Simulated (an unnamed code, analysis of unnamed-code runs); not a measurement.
# Barriers of 8 defect hops in TaAlO₄ (C2/m)

Aim: rank jumps of point defects in TaAlO₄ (C2/m) by their barriers, and see how firm the order is.

Plane-wave DFT (LDA) in the unnamed code. For each hop both ends were relaxed and joined by a climbing-image band in a supercell, at fixed charge and with no image-charge correction. Cells with an odd electron count are spin-polarised. Left out are bands with an unsampled step, a second maximum, a lower structure on the way or a barrier under 0.03 eV, hosts that distort, and hops whose barrier moves by over a quarter on a mesh of more points; some further systems are held out of this collection. These are calculated values, not measurements.

## Step 1: The hops

A hop between unlike places has two barriers. The larger one, the climb from the lower place, is used for the ranking. Forward is the direction in which the atom was set to move. A move is called local where the atom goes under 2 Å and keeps its one covalent partner, or under 1.7 Å into a vacancy: alone, such a move is unlikely to carry an atom through the crystal.

```csv
hop,charge,kind,largest displacement of an atom (Å),forward (eV),backward (eV),host atoms,k-points,core time
"V_O hop, path a",+2,jump,2.02,0.19,0.19,48,the zone centre alone,11 min
"V_O hop, path b",+2,jump,1.97,1.26,0.11,48,the zone centre alone,19 min
"V_O hop, path a",+1,jump,2.37,1.41,1.41,48,the zone centre alone,57 min
"V_O hop, path b",+1,jump,2.32,1.68,1.29,48,the zone centre alone,29 min
"V_O hop, path c",+2,jump,2.26,2.05,1.48,48,the zone centre alone,6.4 min
"V_O hop, path b",0,jump,2.41,2.23,2.16,48,the zone centre alone,18 min
"V_O hop, path a",0,jump,2.44,3.24,3.24,48,the zone centre alone,13 min
"V_O hop, path c",0,jump,2.48,3.62,3.62,48,the zone centre alone,6.7 min
```

## Step 2: The surroundings of the moving atom

For the atom that moves farthest (on an interstitialcy path it can be the one pushed off its site), the atoms within 15 % of the nearest distance describe the place that it leaves and the one that it passes.

```csv
hop,charge,at the start,at the top,larger barrier (eV)
"V_O hop, path a",+2,2 Ta at 1.89 to 2.10 Å and 1 Al at 2.02 Å,2 Ta at 1.87 Å,0.19
"V_O hop, path b",+2,2 Ta at 1.95 to 2.01 Å and 1 Al at 1.99 Å,1 Al at 1.72 Å and 1 Ta at 1.85 Å,1.26
"V_O hop, path a",+1,1 Ta at 1.87 Å and 1 Al at 1.88 Å,2 Ta at 1.87 Å,1.41
"V_O hop, path b",+1,1 Al at 1.94 Å and 2 Ta at 1.95 to 1.98 Å,1 Al at 1.72 Å and 1 Ta at 1.81 Å,1.68
"V_O hop, path c",+2,1 Al at 1.82 Å and 1 Ta at 1.95 Å,1 Al at 1.71 Å and 1 Ta at 1.89 Å,2.05
"V_O hop, path b",0,1 Al at 1.92 Å and 2 Ta at 1.95 Å,1 Al at 1.70 Å and 1 Ta at 1.84 Å,2.23
"V_O hop, path a",0,1 Al at 1.84 Å and 1 Ta at 1.87 Å,2 Ta at 1.88 Å,3.24
"V_O hop, path c",0,1 Al at 1.81 Å and 1 Ta at 1.88 Å,1 Al at 1.67 Å and 1 Ta at 1.85 Å,3.62
```

## Step 3: Checks on the paths found

Single points at start, top and end test the functional without new bands. The modes of the moving atom, with the host held, give a rough attempt frequency.

Forward barriers in eV:

```csv
hop,charge,band,PBEsol,attempt frequency (THz)
"V_O hop, path b",+2,1.26,1.29,-
"V_O hop, path b",+1,1.68,1.84,10.2
"V_O hop, path b",0,2.23,2.39,9.8
```

## Step 4: Results

| Quantity | Value |
| --- | --- |
| larger barrier, V_O hop, path a, charge plus 2 | 0.19 eV |
| larger barrier, V_O hop, path b, charge plus 2 | 1.26 eV |
| larger barrier, V_O hop, path a, charge plus 1 | 1.41 eV |
| larger barrier, V_O hop, path b, charge plus 1 | 1.68 eV |
| larger barrier, V_O hop, path c, charge plus 2 | 2.05 eV |
| larger barrier, V_O hop, path b, charge 0 | 2.23 eV |
| larger barrier, V_O hop, path a, charge 0 | 3.24 eV |
| larger barrier, V_O hop, path c, charge 0 | 3.62 eV |

**Reading.** Of the jumps kept, the larger barrier is lowest for V_O hop, path a at charge +2 (0.19 eV) and highest for V_O hop, path c at charge 0 (3.62 eV). With an assumed prefactor of 1e13 per second, one uphill hop a second along one path needs about 70 K for V_O hop, path a (+2) and 1400 K for V_O hop, path c (0). Of the paths run at two charges, V_O hop, path a changes most, by the larger barrier: 0.19 eV at +2 and 3.24 eV at 0. The displacement differs between the charges (2.02 and 2.44 Å), so it isn't quite the same jump. Whether the added carriers are bound to the defect, and whether each charge is stable, wasn't tested. The sampling wasn't checked. PBEsol changes 3 forward barriers by 0.03 to 0.16 eV. These are barriers of single jumps: diffusion also needs the defects, whose formation energies aren't counted here, and a chain of jumps that crosses the crystal. Other paths weren't searched, and for 8 of the 8 hops the top wasn't tested as a first-order saddle. Periodic copies stand 7.4 Å apart or more.

Measured cost of this study's runs, whether or not they are used above (unnamed code, cutoff 420 eV), on shared hosts:

| run | level | formula | atoms | charge | k-mesh | hardware | runs | wall time |
| --- | --- | --- | --- | --- | --- | --- | --- | --- |
| cell relaxation | LDA | TaAlO4 | 12 | 0 | 8×8×5 | 4 threads of AMD EPYC 9R45 (Zen 5) | 1 | 38 s |
| relaxation of atoms | LDA | Ta8Al8O31 | 47 | 0 to +2 | 1×1×1 | 4 threads of AMD EPYC 9R45 (Zen 5) | 4 | 6.1 to 12 s each |
| nudged elastic band | LDA | Ta8Al8O31 | 47 | 0 to +2 | 1×1×1 | 4 threads of AMD EPYC 9R45 (Zen 5) | 3 | 74 to 87 s each |
| SCF | LDA | Ta8Al8O31 | 47 | 0 | 1×1×1 | 4 threads of AMD EPYC 9R45 (Zen 5) | 1 | 2.9 s |
| cell relaxation | LDA | TaAlO4 | 12 | 0 | 8×8×5 | 4 threads of Arm Neoverse V2 | 3 | 74 to 86 s each |
| relaxation of atoms | LDA | Ta8Al8O31 | 47 | 0 to +2 | 1×1×1 | 4 threads of Arm Neoverse V2 | 8 | 12 to 34 s each |
| nudged elastic band | LDA | Ta8Al8O31 | 47 | 0 to +2 | 1×1×1 | 4 threads of Arm Neoverse V2 | 5 | 2.1 to 4.2 min each |
| SCF | PBEsol | Ta8Al8O31 | 47 | 0 to +2 | 1×1×1 | 4 threads of Arm Neoverse V2 | 6 | 3.2 to 3.9 s each |
| SCF | LDA | Ta8Al8O31 | 47 | 0 to +2 | 1×1×1 | 4 threads of Arm Neoverse V2 | 3 | 4.9 to 5.1 s each |
| phonons of some atoms | LDA | Ta8Al8O31 | 47 | 0 to +2 | 1×1×1 | 4 threads of Arm Neoverse V2 | 4 | 20 s each |
| relaxation of atoms | LDA, spin-polarised | Ta8Al8O31 | 47 | +1 | 1×1×1 | 4 threads of Arm Neoverse V2 | 4 | 25 to 30 s each |
| nudged elastic band | LDA, spin-polarised | Ta8Al8O31 | 47 | +1 | 1×1×1 | 4 threads of Arm Neoverse V2 | 2 | 6.4 to 13 min each |
| SCF | PBEsol, spin-polarised | Ta8Al8O31 | 47 | +1 | 1×1×1 | 4 threads of Arm Neoverse V2 | 3 | 8.8 to 9.3 s each |
| phonons of some atoms | LDA, spin-polarised | Ta8Al8O31 | 47 | +1 | 1×1×1 | 4 threads of Arm Neoverse V2 | 2 | 42 s each |
| nudged elastic band (altered settings) | LDA, spin-polarised | Ta8Al8O31 | 47 | +1 | 1×1×1 | 4 threads of Arm Neoverse V2 | 1 | 1.9 min |

[Logs are printed without paths, hosts, clocks, repeated set-up lines and the standing remarks that a program may print on its own settings, such as how far it seeks lower states.]

[Hosts, paths, dates, database ids (printed as entryN), source tags and the programs' standing remarks are cut or masked in the printed files.]
